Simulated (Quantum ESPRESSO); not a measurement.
# CaO (Fm-3m): phonons against volume, part 4 of 8

Aim: how the vibrations of CaO shift with volume, and the expansion that follows.

What experiment has found for this phase:
- heat capacity C_P per formula unit 42.2 J/mol/K and bulk modulus 113 GPa near room temperature (given in “High-Throughput Prediction of Finite-Temperature Properties using the Quasi-Harmonic Approximation”, 2016, arXiv:1603.06924)

Quantum ESPRESSO 7.5; DFT LDA, scalar-relativistic, plane waves, GBRV ultrasoft pseudopotentials.

So far. Step 3 (Finding the static equilibrium): After the last step pw.x solved the final cell once more on a basis chosen for it, which moves the energy without moving the atoms. Step 4 (Self-consistent run): On a basis chosen for the relaxed cell the pressure is 0.050 GPa, small enough for phonons.

## 5. Zone-centre response

In a polar crystal the Born charges and ε∞ give the long-range dipole term that a finite supercell misses.

ph.in reads:

```
phonons
&inputph
   prefix = 'x'
   outdir = './tmp'
   fildyn = 'x.dyn'
   tr2_ph = 1.0d-18
   epsil = .true.
/
0.000000000 0.000000000 0.000000000
```

scf.in reads:

```
&control
   calculation = 'scf'
   prefix = 'x'
   outdir = './tmp'
   pseudo_dir = './pseudo'
   tprnfor = .true.
   tstress = .true.
/
&system
   ibrav = 0
   nat = 2
   ntyp = 2
   ecutwfc = 45.0
   ecutrho = 270.0
   occupations = 'fixed'
   nbnd = 10
/
&electrons
   conv_thr = 1.0d-12
   mixing_beta = 0.7
   electron_maxstep = 100
/
ATOMIC_SPECIES
 Ca     40.0780  Ca.upf
 O      15.9990  O.upf
CELL_PARAMETERS angstrom
     0.000000000    2.354549123    2.354549123
     2.354549123    0.000000000    2.354549123
     2.354549123    2.354549123    0.000000000
ATOMIC_POSITIONS crystal
 Ca     0.000000000   0.000000000   0.000000000
 O      0.500000000   0.500000000   0.500000000
K_POINTS automatic
 6 6 6 0 0 0
```

Command:

```bash
> OMP_NUM_THREADS=1 mpirun -n 8 ph.x -nk 8 -in ph.in > ph.out
```

The log of the run:

```text
[banner, memory and clock lines left out]
Program PHONON v.7.5

     ./tmp/x.save/

     IMPORTANT: XC functional enforced from input :
     Exchange-correlation= PZ
                           (   1   1   0   0   0   0   0)
     Any further DFT definition will be discarded
     Please, verify this is what you really want

     G-vector sticks info

     Check: negative core charge=   -0.000003
     Reading collected, re-writing distributed wavefunctions in ./tmp/

     Number and degeneracy of irreps per q-point
       N         xq(1)         xq(2)         xq(3)   N irreps
       1   0.000000000   0.000000000   0.000000000       2
        3   3

     Calculation of q =    0.0000000   0.0000000   0.0000000

     phonons

     bravais-lattice index     =            0
     lattice parameter (alat)  =       6.2925  a.u.
     unit-cell volume          =     176.1773 (a.u.)^3
     number of atoms/cell      =            2
     number of atomic types    =            2
     kinetic-energy cut-off    =      45.0000  Ry
     charge density cut-off    =     270.0000  Ry
     convergence threshold     =      1.0E-18
     beta                      =       0.7000
     number of iterations used =            4
     Exchange-correlation= PZ
                           (   1   1   0   0   0   0   0)

     celldm(1)=    6.29248  celldm(2)=    0.00000  celldm(3)=    0.00000
     celldm(4)=    0.00000  celldm(5)=    0.00000  celldm(6)=    0.00000

     crystal axes: (cart. coord. in units of alat)
               a(1) = (  0.0000  0.7071  0.7071 )
               a(2) = (  0.7071  0.0000  0.7071 )
               a(3) = (  0.7071  0.7071  0.0000 )

     reciprocal axes: (cart. coord. in units 2 pi/alat)
               b(1) = ( -0.7071  0.7071  0.7071 )
               b(2) = (  0.7071 -0.7071  0.7071 )
               b(3) = (  0.7071  0.7071 -0.7071 )

     Atoms inside the unit cell:

     Cartesian axes

     site n.  atom      mass           positions (alat units)
        1  Ca     40.0780   tau(    1) = (    0.00000    0.00000    0.00000  )
        2  O      15.9990   tau(    2) = (    0.70711    0.70711    0.70711  )

     Computing dynamical matrix for
                    q = (   0.0000000   0.0000000   0.0000000 )

     49 Sym.Ops. (with q -> -q+G )

     G cutoff =  270.7991  (  13323 G-vectors)     FFT grid: ( 36, 36, 36)
     G cutoff =  180.5328  (   7239 G-vectors)  smooth grid: ( 27, 27, 27)
     number of k points=    16
                       cart. coord. in units 2pi/alat
        k(    1) = (   0.0000000   0.0000000   0.0000000), wk =   0.0092593
        k(    2) = (   0.1178511   0.1178511  -0.1178511), wk =   0.0740741
        k(    3) = (   0.2357023   0.2357023  -0.2357023), wk =   0.0740741
        k(    4) = (  -0.3535534  -0.3535534   0.3535534), wk =   0.0370370
        k(    5) = (   0.2357023   0.0000000  -0.0000000), wk =   0.0555556
        k(    6) = (   0.3535534   0.1178511  -0.1178511), wk =   0.2222222
        k(    7) = (  -0.2357023  -0.4714045   0.4714045), wk =   0.2222222
        k(    8) = (  -0.1178511  -0.3535534   0.3535534), wk =   0.2222222
        k(    9) = (   0.0000000  -0.2357023   0.2357023), wk =   0.1111111
        k(   10) = (   0.4714045   0.0000000  -0.0000000), wk =   0.0555556
        k(   11) = (  -0.1178511  -0.5892557   0.5892557), wk =   0.2222222
        k(   12) = (  -0.0000000  -0.4714045   0.4714045), wk =   0.1111111
        k(   13) = (  -0.7071068   0.0000000   0.0000000), wk =   0.0277778
        k(   14) = (  -0.2357023  -0.4714045   0.7071068), wk =   0.2222222
        k(   15) = (  -0.1178511  -0.3535534   0.5892557), wk =   0.2222222
        k(   16) = (  -0.7071068   0.2357023   0.0000000), wk =   0.1111111

     PseudoPot. # 1 for Ca read from file:
     ./pseudo/Ca.upf
     Pseudo is Ultrasoft + core correction, Zval = 10.0
     Using radial grid of  845 points,  6 beta functions with:
                l(1) =   0
                l(2) =   0
                l(3) =   1
                l(4) =   1
                l(5) =   2
                l(6) =   2
     Q(r) pseudized with  8 coefficients,  rinner =    1.500   1.500   1.500
                                                       1.500   1.500

     PseudoPot. # 2 for O  read from file:
     ./pseudo/O.upf
     Pseudo is Ultrasoft + core correction, Zval =  6.0
     Using radial grid of  737 points,  5 beta functions with:
                l(1) =   0
                l(2) =   0
                l(3) =   1
                l(4) =   1
                l(5) =   2
     Q(r) pseudized with  8 coefficients,  rinner =    0.900   0.900   0.900
                                                       0.900   0.900

     Mode symmetry, O_h (m-3m)  point group:

     Electric field:
     Dielectric constant
     Born effective charges as d Force / d E

     Atomic displacements:
     There are    2 irreducible representations

     Representation     1      3 modes -  To be done

     Representation     2      3 modes -  To be done

     Alpha used in Ewald sum =   2.7000

     Electric Fields Calculation

      thresh= 1.000E-02 alpha_mix =  0.700 |ddv_scf|^2 =  4.672E-08

      thresh= 2.161E-05 alpha_mix =  0.700 |ddv_scf|^2 =  3.437E-09

      thresh= 5.863E-06 alpha_mix =  0.700 |ddv_scf|^2 =  1.236E-10

      thresh= 1.112E-06 alpha_mix =  0.700 |ddv_scf|^2 =  2.998E-12

      thresh= 1.731E-07 alpha_mix =  0.700 |ddv_scf|^2 =  4.958E-14

      thresh= 2.227E-08 alpha_mix =  0.700 |ddv_scf|^2 =  2.000E-16

      thresh= 1.414E-09 alpha_mix =  0.700 |ddv_scf|^2 =  8.528E-18

      thresh= 2.920E-10 alpha_mix =  0.700 |ddv_scf|^2 =  6.767E-21

     End of electric fields calculation

          Dielectric constant in cartesian axis

          (       3.889986428       0.000000000       0.000000000 )
          (       0.000000000       3.889986428       0.000000000 )
          (       0.000000000       0.000000000       3.889986428 )

          Effective charges (d Force / dE) in cartesian axis without acoustic sum rule applied (asr)

           atom    1  Ca    Mean Z*:        2.38002
      Ex  (        2.38002        0.00000        0.00000 )
      Ey  (        0.00000        2.38002       -0.00000 )
      Ez  (        0.00000       -0.00000        2.38002 )
           atom    2  O     Mean Z*:       -2.38295
      Ex  (       -2.38295       -0.00000       -0.00000 )
      Ey  (       -0.00000       -2.38295       -0.00000 )
      Ez  (       -0.00000       -0.00000       -2.38295 )

          Effective charges Sum: Mean:       -0.00293
             -0.00293       -0.00000       -0.00000
              0.00000       -0.00293       -0.00000
             -0.00000       -0.00000       -0.00293

          Effective charges (d Force / dE) in cartesian axis with asr applied:
           atom    1  Ca    Mean Z*:        2.38148
      E*x (        2.38148        0.00000        0.00000 )
      E*y (        0.00000        2.38148        0.00000 )
      E*z (        0.00000        0.00000        2.38148 )
           atom    2  O     Mean Z*:       -2.38148
      E*x (       -2.38148       -0.00000       -0.00000 )
      E*y (       -0.00000       -2.38148       -0.00000 )
      E*z (       -0.00000       -0.00000       -2.38148 )

     Representation #   1 modes #   1   2   3

     Self-consistent Calculation

      thresh= 1.000E-02 alpha_mix =  0.700 |ddv_scf|^2 =  1.059E-06

      thresh= 1.029E-04 alpha_mix =  0.700 |ddv_scf|^2 =  1.635E-08

      thresh= 1.279E-05 alpha_mix =  0.700 |ddv_scf|^2 =  5.108E-10

      thresh= 2.260E-06 alpha_mix =  0.700 |ddv_scf|^2 =  1.595E-12

      thresh= 1.263E-07 alpha_mix =  0.700 |ddv_scf|^2 =  5.136E-15

      thresh= 7.167E-09 alpha_mix =  0.700 |ddv_scf|^2 =  1.161E-16

      thresh= 1.077E-09 alpha_mix =  0.700 |ddv_scf|^2 =  4.082E-19

     End of self-consistent calculation

     Convergence has been achieved

     Representation #   2 modes #   4   5   6

     Self-consistent Calculation

      thresh= 1.000E-02 alpha_mix =  0.700 |ddv_scf|^2 =  1.917E-06

      thresh= 1.384E-04 alpha_mix =  0.700 |ddv_scf|^2 =  1.847E-07

      thresh= 4.297E-05 alpha_mix =  0.700 |ddv_scf|^2 =  1.031E-09

      thresh= 3.212E-06 alpha_mix =  0.700 |ddv_scf|^2 =  8.511E-13

      thresh= 9.225E-08 alpha_mix =  0.700 |ddv_scf|^2 =  1.732E-14

      thresh= 1.316E-08 alpha_mix =  0.700 |ddv_scf|^2 =  1.429E-16

      thresh= 1.196E-09 alpha_mix =  0.700 |ddv_scf|^2 =  2.207E-18

      thresh= 1.486E-10 alpha_mix =  0.700 |ddv_scf|^2 =  1.659E-20

     End of self-consistent calculation

     Convergence has been achieved

     Number of q in the star =    1
     List of q in the star:
          1   0.000000000   0.000000000   0.000000000

          Dielectric constant in cartesian axis

          (       3.889986428       0.000000000       0.000000000 )
          (       0.000000000       3.889986428       0.000000000 )
          (       0.000000000       0.000000000       3.889986428 )

          Effective charges (d Force / dE) in cartesian axis without acoustic sum rule applied (asr)

           atom    1  Ca    Mean Z*:        2.38002
      Ex  (        2.38002        0.00000        0.00000 )
      Ey  (        0.00000        2.38002       -0.00000 )
      Ez  (        0.00000       -0.00000        2.38002 )
           atom    2  O     Mean Z*:       -2.38295
      Ex  (       -2.38295       -0.00000       -0.00000 )
      Ey  (       -0.00000       -2.38295       -0.00000 )
      Ez  (       -0.00000       -0.00000       -2.38295 )

          Effective charges Sum: Mean:       -0.00293
             -0.00293       -0.00000       -0.00000
              0.00000       -0.00293       -0.00000
             -0.00000       -0.00000       -0.00293

          Effective charges (d Force / dE) in cartesian axis with asr applied:
           atom    1  Ca    Mean Z*:        2.38148
      E*x (        2.38148        0.00000        0.00000 )
      E*y (        0.00000        2.38148        0.00000 )
      E*z (        0.00000        0.00000        2.38148 )
           atom    2  O     Mean Z*:       -2.38148
      E*x (       -2.38148       -0.00000       -0.00000 )
      E*y (       -0.00000       -2.38148       -0.00000 )
      E*z (       -0.00000       -0.00000       -2.38148 )

     Diagonalizing the dynamical matrix

     q = (    0.000000000   0.000000000   0.000000000 )

 **************************************************************************
     freq (    1) =      -0.336550 [THz] =     -11.226093 [cm-1]
     freq (    2) =      -0.336550 [THz] =     -11.226093 [cm-1]
     freq (    3) =      -0.336550 [THz] =     -11.226093 [cm-1]
     freq (    4) =       8.742382 [THz] =     291.614474 [cm-1]
     freq (    5) =       8.742382 [THz] =     291.614474 [cm-1]
     freq (    6) =       8.742382 [THz] =     291.614474 [cm-1]
 **************************************************************************

     Mode symmetry, O_h (m-3m)  point group:

     freq (   1-   3) =        -11.2  [cm-1]   --> T_1u G_15  G_4- I
     freq (   4-   6) =        291.6  [cm-1]   --> T_1u G_15  G_4- I
```

Wall time 19 s (8 MPI ranks of Arm Neoverse V1, shared host); 2.5 min of CPU time.

Numbers from this step:

```
Γ frequencies : -11.23, -11.23, -11.23, 291.6, 291.6, 291.6 cm⁻¹ (negative: imaginary)
Γ symmetry    : T_1u G_15 G_4- I, T_1u G_15 G_4- I, T_1u G_15 G_4- I, T_1u G_15 G_4- I, T_1u G_15 G_4- I, T_1u G_15 G_4- I
```

ε∞:

```
3.89 0.00 0.00
0.00 3.89 0.00
0.00 0.00 3.89
```

Born charge (rows field, columns displacement), before the sum rule (e), principal values of the symmetric part by kind of site:

```tsv
atom	atoms with these values	low	middle	high	mean
Ca1	1	2.38	2.38	2.38	2.38
O2	1	-2.38	-2.38	-2.38	-2.38
```

In full for O2:

```
-2.38  0.00  0.00
 0.00 -2.38  0.00
 0.00  0.00 -2.38
```

The Born charges sum to zero within 0.0029 e; the rest is removed before use. Acoustic frequencies in this log differ from zero by the error of the sum rule, which ph.x does not impose.

[end of part 4 of 8]

[Logs are printed without paths, hosts, clocks, repeated set-up lines and the standing remarks that a program may print on its own settings, such as how far it seeks lower states.]

[Hosts, paths, dates, database ids (printed as entryN), source tags and the programs' standing remarks are cut or masked in the printed files.]

[A step with changed settings may run another functional than the one named; its input shows which.]

[Pressures of single members of a volume series are the stress at the run's cutoff; with an incomplete basis they can lie off −dE/dV of the same runs, and they are not shown converged.]
